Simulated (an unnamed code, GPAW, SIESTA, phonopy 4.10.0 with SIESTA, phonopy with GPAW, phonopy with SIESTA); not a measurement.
# BP (F-43m): modes at Γ in several programs, part 2 of 2

Aim: the zone-centre modes of BP (F-43m) from the forces on displaced atoms, in more than one program.

GPAW 26.7.0; DFT LDA, scalar-relativistic, plane waves, GPAW PAW setups (first level; the others are named where they enter).

So far. Step 5 (From forces to phonons, GPAW LDA (own cell)): The lowest optical mode at Γ lies at 822 cm⁻¹. Step 7 (Forces on displaced atoms, SIESTA LDA DZP (own cell)): The largest force component is 0.29 eV/Å.

### 8. From forces to phonons, SIESTA LDA DZP (own cell)

Level of this step: DFT LDA, numerical atomic orbitals (DZP), PseudoDojo norm-conserving pseudopotentials converted to PSML (phonopy 4.10.0 with SIESTA).

Contents of phonons.py:

```python
import numpy as np
import phonopy

ph = phonopy.load('phonopy_disp.yaml', produce_fc=False, is_nac=False)
f = np.load('forces.npy')
ph.forces = f - f.mean(axis=1, keepdims=True)
ph.produce_force_constants()
ph.symmetrize_force_constants()
ph.run_qpoints([[0, 0, 0]])
print('THz', np.round(ph.qpoints.frequencies[0], 3))
ph.set_irreps([0, 0, 0], degeneracy_tolerance=0.05)
ph.show_irreps()
```

Command:

```sh
$ python phonons.py
```

Output:

```text
THz [-0.    -0.    -0.    24.928 24.928 24.928]

-------------------------------
  Irreducible representations
-------------------------------
q-point: [0. 0. 0.]
Point group: -43m
Point group at q-point: -43m

Original rotation matrices:

     1         2         3         4         5         6
 --------  --------  --------  --------  --------  --------
  1  0  0   0  1  0   0  0  1  -1 -1 -1  -1 -1 -1   1  0  0
  0  1  0   0  0  1  -1 -1 -1   1  0  0   0  0  1  -1 -1 -1
  0  0  1  -1 -1 -1   1  0  0   0  1  0   0  1  0   0  0  1

     7         8         9        10        11        12
 --------  --------  --------  --------  --------  --------
  0  1  0   0  0  1  -1 -1 -1   1  0  0   0  1  0   0  0  1
  1  0  0   0  1  0   1  0  0   0  1  0   0  0  1  -1 -1 -1
 -1 -1 -1   1  0  0   0  0  1  -1 -1 -1   1  0  0   0  1  0

    13        14        15        16        17        18
 --------  --------  --------  --------  --------  --------
  1  0  0   0  1  0   0  0  1  -1 -1 -1   0  1  0   0  0  1
 -1 -1 -1   1  0  0   0  1  0   0  0  1  -1 -1 -1   1  0  0
  0  1  0   0  0  1  -1 -1 -1   1  0  0   0  0  1  -1 -1 -1

    19        20        21        22        23        24
 --------  --------  --------  --------  --------  --------
 -1 -1 -1   1  0  0   0  0  1  -1 -1 -1   1  0  0   0  1  0
  0  1  0   0  0  1   1  0  0   0  1  0   0  0  1  -1 -1 -1
  1  0  0   0  1  0   0  1  0   0  0  1  -1 -1 -1   1  0  0

Transformation matrix:

 0.000  0.500  0.500
-0.500 -0.500  0.000
 0.500  0.000  0.500

Rotation matrices after transformation matrix:

     E        S4        C2        S4        C2        sgd
 --------  --------  --------  --------  --------  --------
  1  0  0   0  1  0  -1  0  0   0 -1  0   1  0  0   0  1  0
  0  1  0  -1  0  0   0 -1  0   1  0  0   0 -1  0   1  0  0
  0  0  1   0  0 -1   0  0  1   0  0 -1   0  0 -1   0  0  1

    C2        sgd       C3        sgd       C3        S4
 --------  --------  --------  --------  --------  --------
 -1  0  0   0 -1  0   0  0  1   0  0 -1   0  0  1   0  0 -1
  0  1  0  -1  0  0   1  0  0   0  1  0  -1  0  0   0 -1  0
  0  0 -1   0  0  1   0  1  0  -1  0  0   0 -1  0   1  0  0

    C3        sgd       C3        S4        C3        S4
 --------  --------  --------  --------  --------  --------
  0  0 -1   0  0  1   0  0 -1   0  0  1   0  1  0  -1  0  0
  1  0  0   0  1  0  -1  0  0   0 -1  0   0  0  1   0  0 -1
  0 -1  0   1  0  0   0  1  0  -1  0  0   1  0  0   0  1  0

    C3        sgd       C3        sgd       C3        S4
 --------  --------  --------  --------  --------  --------
  0 -1  0   1  0  0   0 -1  0   1  0  0   0  1  0  -1  0  0
  0  0  1   0  0 -1   0  0 -1   0  0  1   0  0 -1   0  0  1
 -1  0  0   0 -1  0   1  0  0   0  1  0  -1  0  0   0 -1  0

Character table:

  1 (  -0.000): T2
    ( 3,   0.0) ( 1, 180.0) ( 1, 180.0) ( 1, 180.0) ( 1, 180.0) ( 1,   0.0)
    ( 1, 180.0) ( 1,   0.0) ( 0,   0.0) ( 1,   0.0) ( 0,   0.0) ( 1, 180.0)
    ( 0,   0.0) ( 1,   0.0) ( 0,   0.0) ( 1, 180.0) ( 0,   0.0) ( 1, 180.0)
    ( 0,   0.0) ( 1,   0.0) ( 0,   0.0) ( 1,   0.0) ( 0,   0.0) ( 1, 180.0)

  4 (  24.928): T2
    ( 3,   0.0) ( 1, 180.0) ( 1, 180.0) ( 1, 180.0) ( 1, 180.0) ( 1,   0.0)
    ( 1, 180.0) ( 1,   0.0) ( 0,   0.0) ( 1,   0.0) ( 0,   0.0) ( 1, 180.0)
    ( 0,   0.0) ( 1,   0.0) ( 0,   0.0) ( 1, 180.0) ( 0,   0.0) ( 1, 180.0)
    ( 0,   0.0) ( 1,   0.0) ( 0,   0.0) ( 1,   0.0) ( 0,   0.0) ( 1, 180.0)
```

Worked out from the results:

```yaml
highest_optical_zone_centre_mode_no_lo_to_term: 831.5 cm⁻¹
lowest_optical_zone_centre_mode: 831.5 cm⁻¹
```

No LO-TO term; unit eigenvectors of the mass-weighted matrix. Modes at Γ, with each element's share of the kinetic energy:

| mode | frequency (cm⁻¹) | symmetry | B % | P % |
| --- | --- | --- | --- | --- |
| 1 | 0.0 | T2 | 26 | 74 |
| 2 | 0.0 | T2 | 26 | 74 |
| 3 | 0.0 | T2 | 26 | 74 |
| 4 | 831.5 | T2 | 74 | 26 |
| 5 | 831.5 | T2 | 74 | 26 |
| 6 | 831.5 | T2 | 74 | 26 |

The highest optical mode goes from 822 cm⁻¹ in the first level to 832 cm⁻¹, in a cell 1.8 % larger.

### 9. Side by side: GPAW LDA 600 (own cell) and SIESTA LDA DZP (own cell)

Both runs label their modes, so like is set beside like.

Worked out from the results:

| Item | Value |
| --- | --- |
| root-mean-square difference | 9.7 cm⁻¹ |
| largest difference | 9.7 cm⁻¹ |

Optical modes, paired by symmetry label. Frequencies side by side, by row:

| q (reciprocal lattice) | mode | GPAW LDA 600 (own cell) (cm⁻¹) | SIESTA LDA DZP (own cell) (cm⁻¹) |
| --- | --- | --- | --- |
| 0 0 0 | 4 | 821.8 | 831.5 |
| 0 0 0 | 5 | 821.8 | 831.5 |
| 0 0 0 | 6 | 821.8 | 831.5 |

The largest difference on the solved modes is 9.7 cm⁻¹, 1.2 % of the first level's highest frequency, on a mode that goes from 822 to 832 cm⁻¹.

### 10. The ladder

Results are set side by side.

Optical modes at the zone centre, no LO-TO term. Levels:

| level | volume (Å³/atom) | highest (cm⁻¹) | median (cm⁻¹) | lowest optical (cm⁻¹) | imaginary modes |
| --- | --- | --- | --- | --- | --- |
| GPAW LDA 600 (own cell) | 11.34 | 821.8 | 821.8 | 821.8 | 0 |
| SIESTA LDA DZP (own cell) | 11.54 | 831.5 | 831.5 | 831.5 | 0 |

The highest mode spans 821.8 to 831.5 cm⁻¹ over the rows.

### 11. What came out

```json
{
  "space group after relaxation": "F-43m",
  "highest and lowest optical mode, GPAW LDA 600 (own cell)": "822 and 822 cm⁻¹",
  "highest and lowest optical mode, SIESTA LDA DZP (own cell)": "832 and 832 cm⁻¹",
  "highest optical zone-centre mode (no LO-TO term) (first level)": "821.8 cm⁻¹"
}
```

**Reading.** With GPAW LDA the optical modes of BP at the zone centre lie at 822 cm⁻¹, so it is stable at Γ. Without the LO-TO term the highest polar mode is the transverse one. Each in its own relaxed cell, SIESTA LDA DZP misses GPAW LDA 600 by 1.2 % of its highest frequency (root mean square). No row of the table has an imaginary mode at the zone centre; other wavevectors were not solved. No LO-TO term was added to the displaced-cell results, so polar modes near Γ lack their splitting. These are harmonic frequencies at zero temperature: anharmonic shifts and linewidths and thermal expansion are left out.

Measured cost of this study's runs, whether or not they are used above (LDA, BP, 2 atoms), on shared hosts:

| program | run | k-mesh | cutoff | basis | supercell | hardware | wall time |
| --- | --- | --- | --- | --- | --- | --- | --- |
| unnamed code | SCF | 6×6×6 | 420 eV | – | – | 4 threads of Intel Xeon at 2.50GHz (Skylake/Cascade Lake) | 1.5 s |

[Host names and launcher messages were left out of these logs when they were recorded.]

[Logs are printed without paths, hosts, clocks, repeated set-up lines and the standing remarks that a program may print on its own settings, such as how far it seeks lower states.]

[Hosts, paths, dates, database ids (printed as entryN), source tags and the programs' standing remarks are cut or masked in the printed files.]
